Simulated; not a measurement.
# LaZn (Pm-3m): following an unstable mode, part 2 of 3

Which phase does LaZn (Pm-3m) fall into along its unstable mode, and how much energy does it gain?

DFT PBEsol, scalar-relativistic, plane waves, PAW; PAW set soft_1.

So far, highest frequency on the path or at a solved wavevector (cm⁻¹): step 2 (response at finite wavevector) 136. Also lowest frequency on the path (cm⁻¹): step 2 -12.7.

## (5) Energy along the mode, all amplitudes (two of the runs are shown above)

An imaginary frequency means negative curvature, so the energy should fall and then rise again as anharmonic terms take over.

This step gave:

* depth at the lowest point sampled: 0.09 meV/atom
* largest atomic shift at that point: 0.08 Å

Table of energy from the parent by largest atomic shift:

| largest atomic shift (Å) | energy from the parent (meV/atom) |
| --- | --- |
| 0.000 | 0 |
| 0.040 | -0.035 |
| 0.080 | -0.09 |
| 0.140 | 0.007 |
| 0.220 | 0.947 |
| 0.320 | 5.53 |

Displacement at unit largest shift by atom:

| atom | x (Å) | y (Å) | z (Å) | size |
| --- | --- | --- | --- | --- |
| La1 | 0.000 | 0.444 | 0.444 | 0.628 |
| La2 | 0.000 | -0.444 | -0.444 | 0.628 |
| Zn3 | 0.000 | -0.707 | -0.707 | 1.000 |
| Zn4 | 0.000 | 0.707 | 0.707 | 1.000 |

The lowest of the steps tried is at 0.08 Å, 0.09 meV/atom below the parent; the bottom of the well need not coincide with a step.

## (6) Relaxation from the frozen mode

Starting from the lowest point found, all atoms and the cell are let go, so that strain and other modes of the same symmetry can join in.

The input, input.yaml:

```yaml
crystal:
  lattice:
    - [-3.6880917547, 0.0, 0.0]
    - [0.0, -3.6880917547, -3.6880917547]
    - [0.0, -3.6880917547, 3.6880917547]
  atoms:
    - { symbol: La, position: [0.5, -0.0096415455, 0.5] }
    - { symbol: La, position: [0.5, 0.5096415455, 0.0] }
    - { symbol: Zn, position: [1.0, 0.0153381603, 0.0] }
    - { symbol: Zn, position: [1.0, 0.4846618397, 0.5] }
kpoints:
  mp_grid: { grid: [12, 8, 8] }
hamiltonian:
  xc: pbesol
  pseudopotentials: { kind: paw, paw: { folder: soft_1 }, xc_functional: pbe }
scf:
  occupations: { method: methfessel_paxton, width: 0.2 }
output:
  forces: true
  stress: true
  eigenvalues: true
  write_density: true
  write_potential: true
  elf: true
  volumetric_format: npy
relax:
  adjacent_minimum: "off"
  f_tol: 0.002
  max_steps: 120
  cell: { stress_tol: 0.03 }
```

Run with:

```
$ dft run input.yaml --threads 4 --pin off --max-ram 10240MiB --backend cpu --events-out ev --progress --plain --runs-dir out
```

Numbers of over 12 decimals in the logs are rounded to 6 here.

The log of the run:

```text
[...]
Crystal: 4 atoms, lattice volume = 100.331 Å³
Basis set: ecut = 420 eV, 1941 PW (Γ), exchange–correlation on 50×72×72 points (8 copies of the dense FFT grid, shifted against one another)
Bands: 28, of which v1, the nominal top of the filled ones, is band 23 counted from 1 (22 counted from 0)
Symmetry: 8 space group operations
[...]
k-points: 175 of 768
[...]
SCF iter   1: F=—  HF=-18888.495222 eV  |F-HF|=—  |Δ(HF+E_count)|=         —  Δρ=1.17e-1  dr2=1.20e1  ethr=3.10e-3  ⟨swp⟩=7.1  Hψ=24710  notcnv=0
[...]
SCF iter  10: F=-18885.870268 eV  HF=-18885.870268 eV  |F-HF|=2.44e-10  |Δ(HF+E_count)|=   6.58e-8  S|Δr|=    0.00e0  Δρ=7.00e-7  dr2=3.72e-10  ethr=2.17e-10  ⟨swp⟩=14.1  Hψ=41011  notcnv=0
SCF 1 converged in 10 iterations: F = -18885.870268 eV  dr2 = 3.72e-10
[...]
relax step   1: F+E_penalty+E_count = -18885.87026785 eV  Δ(F+E_penalty+E_count) = +0.000e0 eV  max|allowed force component| = 4.300e-3 eV/Å  Δτ_max = 0.0000 Å  P = -0.023 GPa  Ω = 100.331 Å³  (10 SCF iters, dr2 threshold 1.00e-7 eV, accepted)
Crystal: 4 atoms, lattice volume = 100.274 Å³
Basis set: ecut = 420 eV, 1965 PW (Γ), exchange–correlation on 50×72×72 points (8 copies of the dense FFT grid, shifted against one another)
[...]
iter 1 solved again at ethr=2.86e-7 eV; its pass at ethr=3.10e-3 eV (dr2=1.32e-4 eV) is discarded
[...]
SCF iter   6: F=-18885.870411 eV  HF=-18885.870411 eV  |F-HF|=3.27e-11  |Δ(HF+E_count)|=   2.41e-8  S|Δr|=    0.00e0  Δρ=1.66e-6  dr2=1.89e-9  ethr=5.66e-11  ⟨swp⟩=10.6  Hψ=39252  notcnv=0
SCF 2 converged in 6 iterations: F = -18885.870411 eV  dr2 = 1.89e-9
relax step   2: F+E_penalty+E_count = -18885.87041067 eV  Δ(F+E_penalty+E_count) = -1.428e-4 eV  max|allowed force component| = 4.725e-3 eV/Å  Δτ_max = 0.0023 Å  P = +0.001 GPa  Ω = 100.274 Å³  energy of the carried Pulay correction = +1.117e-5 eV  (6 SCF iters, dr2 threshold 2.60e-8 eV, accepted)
Crystal: 4 atoms, lattice volume = 100.264 Å³
[...]
SCF iter   7: F=-18885.870475 eV  HF=-18885.870475 eV  |F-HF|=8.73e-11  |Δ(HF+E_count)|=  6.44e-10  S|Δr|=    0.00e0  Δρ=3.21e-7  dr2=1.05e-10  ethr=3.03e-12  ⟨swp⟩=8.7  Hψ=34052  notcnv=0
SCF 3 converged in 7 iterations: F = -18885.870475 eV  dr2 = 1.05e-10
relax step   3: F+E_penalty+E_count = -18885.87047477 eV  Δ(F+E_penalty+E_count) = -6.410e-5 eV  max|allowed force component| = 4.859e-3 eV/Å  Δτ_max = 0.0041 Å  P = -0.002 GPa  Ω = 100.264 Å³  energy of the carried Pulay correction = +1.313e-5 eV  (7 SCF iters, dr2 threshold 1.40e-9 eV, accepted)
[... from here on, the SCF cycles and remarks between the steps are left out ...]
relax step   4: F+E_penalty+E_count = -18885.87096947 eV  Δ(F+E_penalty+E_count) = -4.947e-4 eV  max|allowed force component| = 8.524e-3 eV/Å  Δτ_max = 0.0398 Å  P = -0.035 GPa  Ω = 100.125 Å³  energy of the carried Pulay correction = +4.039e-5 eV  (8 SCF iters, dr2 threshold 1.48e-9 eV, accepted)
relax step   5: F+E_penalty+E_count = -18885.86633414 eV  Δ(F+E_penalty+E_count) = +4.635e-3 eV  max|allowed force component| = 5.585e-2 eV/Å  Δτ_max = 0.1975 Å  P = -0.656 GPa  Ω = 99.237 Å³  energy of the carried Pulay correction = +2.154e-4 eV  (9 SCF iters, dr2 threshold 2.35e-8 eV, rejected (line search))
relax step   6: F+E_penalty+E_count = -18885.87146127 eV  Δ(F+E_penalty+E_count) = -4.918e-4 eV  max|allowed force component| = 8.891e-3 eV/Å  Δτ_max = 0.0237 Å  P = +0.008 GPa  Ω = 99.896 Å³  energy of the carried Pulay correction = +8.548e-5 eV  (11 SCF iters, accepted)
relax step   7: F+E_penalty+E_count = -18885.87220062 eV  Δ(F+E_penalty+E_count) = -7.393e-4 eV  max|allowed force component| = 1.094e-2 eV/Å  Δτ_max = 0.0289 Å  P = -0.009 GPa  Ω = 99.695 Å³  energy of the carried Pulay correction = +1.250e-4 eV  (7 SCF iters, dr2 threshold 3.46e-8 eV, accepted)
relax step   8: F+E_penalty+E_count = -18885.87461702 eV  Δ(F+E_penalty+E_count) = -2.416e-3 eV  max|allowed force component| = 1.948e-2 eV/Å  Δτ_max = 0.1254 Å  P = -0.349 GPa  Ω = 98.872 Å³  energy of the carried Pulay correction = +2.878e-4 eV  (8 SCF iters, dr2 threshold 3.03e-8 eV, accepted)
relax step   9: F+E_penalty+E_count = -18885.87605465 eV  Δ(F+E_penalty+E_count) = -1.438e-3 eV  max|allowed force component| = 1.857e-2 eV/Å  Δτ_max = 0.0130 Å  P = -0.263 GPa  Ω = 98.527 Å³  energy of the carried Pulay correction = +3.566e-4 eV  (5 SCF iters, dr2 threshold 4.00e-7 eV, accepted)
relax step  10: F+E_penalty+E_count = -18885.87810974 eV  Δ(F+E_penalty+E_count) = -2.055e-3 eV  max|allowed force component| = 2.450e-2 eV/Å  Δτ_max = 0.0257 Å  P = -0.020 GPa  Ω = 97.505 Å³  energy of the carried Pulay correction = +5.615e-4 eV  (7 SCF iters, dr2 threshold 4.00e-7 eV, accepted)
relax step  11: F+E_penalty+E_count = -18885.87849742 eV  Δ(F+E_penalty+E_count) = -3.877e-4 eV  max|allowed force component| = 2.538e-3 eV/Å  Δτ_max = 0.0066 Å  P = -0.003 GPa  Ω = 97.489 Å³  energy of the carried Pulay correction = +5.648e-4 eV  (6 SCF iters, dr2 threshold 6.53e-8 eV, accepted)
relax step  12: F+E_penalty+E_count = -18885.87851249 eV  Δ(F+E_penalty+E_count) = -1.507e-5 eV  max|allowed force component| = 1.181e-3 eV/Å  Δτ_max = 0.0025 Å  P = -0.016 GPa  Ω = 97.471 Å³  energy of the carried Pulay correction = +5.684e-4 eV  (7 SCF iters, dr2 threshold 4.02e-10 eV, accepted)
relax step  13: F+E_penalty+E_count = -18885.87854857 eV  Δ(F+E_penalty+E_count) = -3.608e-5 eV  max|allowed force component| = 9.890e-4 eV/Å  Δτ_max = 0.0064 Å  P = +0.013 GPa  Ω = 97.311 Å³  energy of the carried Pulay correction = +6.006e-4 eV  (9 SCF iters, accepted)
relax step  14: F+E_penalty+E_count = -18885.87854034 eV  Δ(F+E_penalty+E_count) = +8.235e-6 eV  max|allowed force component| = 9.535e-5 eV/Å  Δτ_max = 0.0023 Å  P = +0.000 GPa  Ω = 97.380 Å³  energy of the carried Pulay correction = +5.868e-4 eV  (8 SCF iters, accepted)
[...]
SCF iter   7: F=-18885.877923 eV  HF=-18885.877923 eV  |F-HF|=0.00e0  |Δ(HF+E_count)|=  7.28e-12  S|Δr|=    0.00e0  Δρ=2.83e-8  dr2=7.86e-13  ethr=1.00e-12  ⟨swp⟩=6.4  Hψ=24686  notcnv=0
SCF 15 converged in 7 iterations: F = -18885.877923 eV  dr2 = 7.86e-13
relax step  15: F+E_penalty+E_count = -18885.87792272 eV  Δ(F+E_penalty+E_count) = +6.176e-4 eV  max|allowed force component| = 1.127e-4 eV/Å  Δτ_max = 0.0000 Å  P = -0.000 GPa  Ω = 97.380 Å³  stress off target by 7.91e-4 GPa  SCF on the basis re-selected at this cell (its energy is not comparable with the rows above)  (7 SCF iters)
basis re-selected at this cell: Δ(F+E_penalty+E_count) = +6.176e-4 eV, ΔP = -0.001 GPa vs the last step (what re-selecting the basis moved, of the pressure what is left beyond the Pulay correction that the steps carried, after the strain that the cell walked since its last selection, with what the two solves' SCF thresholds leave and, on support functions, any second-order correction that the steps lacked; it is no m [...]
SCF converged after 7 iterations
[...]
Free energy (F): -18885.877923 eV
[...]
Internal energy: -18885.877629 eV  (E = F + TS)
E sigma→0 (E₀):  -18885.877849 eV
Entropy (-TS):   -0.000294 eV (-0.073 meV/atom)
Fermi energy:    11.598750 eV
[...]
--- Forces (eV/Å), atoms counted from 1 ---
  atom   1  La     0.00000000     0.00011274     0.00011274
  atom   2  La     0.00000000    -0.00011274    -0.00011274
  atom   3  Zn     0.00000000     0.00009528     0.00009528
  atom   4  Zn     0.00000000    -0.00009528    -0.00009528
  max |Σ_I F_I| component: 0.00e0 eV/Å
--- Stress (GPa, compression-positive) ---
        0.000396       0.000000      -0.000000
        0.000000      -0.000560      -0.000231
       -0.000000      -0.000231      -0.000560
  P = ⅓ Tr σ = -0.0002 GPa (-0.002 kbar)
--- Band table (eV; the first three rows and the last of 175) ---
  k-point 0: bands = [... 19 lower, 7.4130, 10.7111, 10.9579, 11.9354, 12.1679, 12.6783, 13.4230, 13.4570, ... 1 higher]
  k-point 1: bands = [... 19 lower, 7.4676, 10.7197, 11.0140, 11.7702, 12.1960, 12.8138, 13.3349, 13.3888, ... 1 higher]
  k-point 2: bands = [... 19 lower, 7.5652, 10.6206, 11.1520, 11.7224, 12.2652, 12.9189, 12.9786, 13.2646, ... 1 higher]
  k-point 174: bands = [... 19 lower, 7.2153, 11.2739, 11.2739, 12.0203, 12.0203, 12.9331, 12.9331, 13.4373, ... 1 higher]
--- Relaxed structure (14 steps of the walk, 13 accepted, 1 SCFs on fresh bases) ---
  F+E_penalty+E_count = -18885.87792272 eV   max|allowed force component| = 1.127e-4 eV/Å   (the final SCF, on the basis selected at the relaxed cell)
  cell:  # Å, volume = 97.3797 Å³
    - [-3.645340, 0, 0]
    - [0, -3.756499, -3.756499]
    - [0, -3.555632, 3.555632]
  atoms:
    - { symbol: La, position: [0.5, -0.045204, 0.5] }
    - { symbol: La, position: [0.5, 0.545204, 0.0] }
    - { symbol: Zn, position: [1.0, 0.068067, 0.0] }
    - { symbol: Zn, position: [1.0, 0.431933, 0.500000] }
```

Run time: 2.9 min. Hardware: 4 threads of Arm Neoverse V1, shared host; peak memory 0.73 GiB; 11 min of CPU time.

The steps of the relaxation:

| step | energy less that of the first step (eV) | largest force component (eV/Å) | pressure (GPa) | volume (Å³) |
| --- | --- | --- | --- | --- |
| 1 | 0.0000 | 0.0043 | -0.02 | 100.33 |
| 2 | -0.0001 | 0.0047 | 0.00 | 100.27 |
| 3 | -0.0002 | 0.0049 | 0.00 | 100.26 |
| 4 | -0.0007 | 0.0085 | -0.03 | 100.13 |
| 5 | 0.0039 | 0.0559 | -0.66 | 99.24 |
| 6 | -0.0012 | 0.0089 | 0.01 | 99.90 |
| 7 | -0.0019 | 0.0109 | -0.01 | 99.69 |
| 8 | -0.0043 | 0.0195 | -0.35 | 98.87 |
| 9 | -0.0058 | 0.0186 | -0.26 | 98.53 |
| 10 | -0.0078 | 0.0245 | -0.02 | 97.51 |
| 11 | -0.0082 | 0.0025 | 0.00 | 97.49 |
| 12 | -0.0082 | 0.0012 | -0.02 | 97.47 |
| 13 | -0.0083 | 0.0010 | 0.01 | 97.31 |
| 14 | -0.0083 | 0.0001 | 0.00 | 97.38 |
| 15* | -0.0077 | 0.0001 | 0.00 | 97.38 |

Relaxation steps marked * repeat the geometry before them on a plane-wave basis chosen anew for their cell, so energy and pressure can jump there. Relaxation step 5 was tried and not accepted.

The run keeps the 8 symmetry operations that it works with, so distortions that break them were not tested.

| cell as run | before | after | change |
| --- | --- | --- | --- |
| a (Å) | 3.688 | 3.645 | -1.2 % |
| b (Å) | 5.216 | 5.312 | +1.9 % |
| c (Å) | 5.216 | 5.028 | -3.6 % |
| volume (Å³/atom) | 25.08 | 24.34 | -2.9 % |

The atoms that moved most (Å, as changes of fractional coordinates times the final cell):

| atom | dx | dy | dz | length |
| --- | --- | --- | --- | --- |
| Zn3 | 0.000 | -0.198 | -0.198 | 0.280 |
| Zn4 | 0.000 | 0.198 | 0.198 | 0.280 |
| La1 | 0.000 | 0.134 | 0.134 | 0.189 |
| La2 | 0.000 | -0.134 | -0.134 | 0.189 |

Final coordinates:

```xyz
4
Lattice="-3.6453 0.0000 0.0000 0.0000 -3.7565 -3.7565 0.0000 -3.5556 3.5556" Properties=species:S:1:pos:R:3 pbc="T T T"
La   -1.8227   -1.6080    1.9476
La   -1.8227   -2.0481   -2.0481
Zn   -3.6453   -0.2557   -0.2557
Zn   -3.6453   -3.4004    0.1553
```

This step gave:

```yaml
pressure: -2.41e-4 GPa
volume_per_atom: 24.34 Å³
```

Valence density in the ab plane at fractional z = 0.000, with atoms of La and Zn within 0.2 Å of it. It is the smooth field of the valence electrons, not physical close to the nuclei.

Ten steps, logarithmic in the rise over the least value, from '_' (0 e/Å³) to '@' (37 e/Å³), each cell a mean:
```
==--::..______________..::--
......__________________....
____________________________
____________________________
__________..........________
________..::::::::::..______
______..::----------::..____
______::------------::..____
______::--------------..____
______::--------------..____
______..::----------::..____
______..::::------::..______
________....::::::..________
______________..____________
....______________________..
::::..________________....::
++==::..______________..--++
@@##==..____________..::++%%
@@%%++..____________..::++%%
%%**--..______________::==##
```
Columns run along a (3.6 Å), rows up along b (5.3 Å). Atoms in or near the plane, at fractional coordinates: La at (0.50, 0.55), Zn at (0.00, 0.07).

Electrostatic potential energy in the ab plane at fractional z = 0.000, with atoms of La and Zn within 0.2 Å of it. With pseudopotentials it is smooth inside the atoms' cores, unlike the true potential.

Ten even steps from '0' (-50 eV) to '9' (14 eV), each cell a mean:
```
34689999999853
67899999999987
99999999999999
99999988899999
99998877788999
99987654567899
99875333346899
99864345434789
99863368534789
99863357534789
99874334335789
99986433457899
99988766678999
99999888889999
88999999999998
45799999999875
12489999999741
00269999998510
00269999998510
00379999999620
```
Columns run along a (3.6 Å; values clipped at the 3rd and 97th percentile), rows up along b (5.3 Å). Atoms in or near the plane, at fractional coordinates: La at (0.50, 0.55), Zn at (0.00, 0.07).

ELF in the ab plane at fractional z = 0.000, with atoms of La and Zn within 0.2 Å of it. It is the smooth field of the valence electrons, not physical close to the nuclei.

Ten even steps from '0' (0.00) to '9' (0.82), each cell a mean:
```
01223555543211
22234444444322
33343222233433
44322233222344
43223567642223
22136899985212
11269988898521
11389843599721
11499610289731
11489721489731
11379976899621
22248999997312
33224788863223
33222344422233
22222111122222
11223322233221
00123344433210
00022455432100
00022455532100
00123455542200
```
Columns run along a (3.6 Å), rows up along b (5.3 Å). Atoms in or near the plane, at fractional coordinates: La at (0.50, 0.55), Zn at (0.00, 0.07).

The distorted start has space group Pmma; the relaxation ends in Pmma.

## (7) The new phase in its own primitive cell

The relaxed structure is symmetrised, reduced to its primitive cell and relaxed tightly, as its phonons need.

input.yaml, the sections that differ from step 6:

```yaml
crystal:
  lattice:
    - [5.0284234227, 0.0, 0.0]
    - [0.0, 3.645340233, 0.0]
    - [0.0, 0.0, 5.312492506]
  atoms:
    - { symbol: La, position: [0.25, 0.5, 0.7047959425] }
    - { symbol: La, position: [0.75, 0.5, 0.2952040575] }
    - { symbol: Zn, position: [0.75, 0.0, 0.8180665819] }
    - { symbol: Zn, position: [0.25, 0.0, 0.1819334181] }
kpoints:
  mp_grid: { grid: [8, 12, 8] }
output:
  forces: true
  stress: true
  eigenvalues: true
relax:
  adjacent_minimum: "off"
  f_tol: 0.001
  max_steps: 60
  cell: { stress_tol: 0.01 }
# hamiltonian, scf: as in step 6
```

The log of the run:

```text
[...]
Crystal: 4 atoms, lattice volume = 97.380 Å³
Basis set: ecut = 420 eV, 1901 PW (Γ), exchange–correlation on 72×50×72 points (8 copies of the dense FFT grid, shifted against one another)
Bands: 28, of which v1, the nominal top of the filled ones, is band 23 counted from 1 (22 counted from 0)
Symmetry: 8 space group operations
[...]
k-points: 175 of 768
[...]
--- Relaxed structure (1 steps of the walk, 1 accepted, 1 SCFs on fresh bases) ---
[...]
cell:  # Å, volume = 97.3797 Å³
    - [5.0284234227, 0.0, 0.0]
    - [0.0, 3.645340233, 0.0]
    - [0.0, 0.0, 5.312492506]
  atoms:
    - { symbol: La, position: [0.250000, 0.5, 0.7047959425] }
    - { symbol: La, position: [0.750000, 0.5, 0.2952040575] }
    - { symbol: Zn, position: [0.750000, 0.0, 0.8180665819] }
    - { symbol: Zn, position: [0.250000, 0.0, 0.1819334181] }
[key lines of the parts left out:]
SCF converged after 6 iterations
Free energy (F): -18885.877923 eV
Fermi energy:    11.598750 eV
P = ⅓ Tr σ = -0.0002 GPa (-0.002 kbar)
```

It took 22 s on 4 threads; peak memory 0.7 GiB.

Little changed from the start: no atom moved by 0.005 Å and no cell edge by 0.1 %.

This step gave:

```yaml
pressure: -2.42e-4 GPa
```

The largest force component left is 0.16 meV/Å and the pressure is 0.000 GPa, within the tolerances set. The cell now holds 24.34 Å³/atom.

[end of part 2 of 3]

[Logs are printed without paths, hosts, clocks, repeated set-up lines and the standing remarks that a program may print on its own settings, such as how far it seeks lower states.]

[Hosts, paths, dates, database ids (printed as entryN), source tags and the programs' standing remarks are cut or masked in the printed files.]
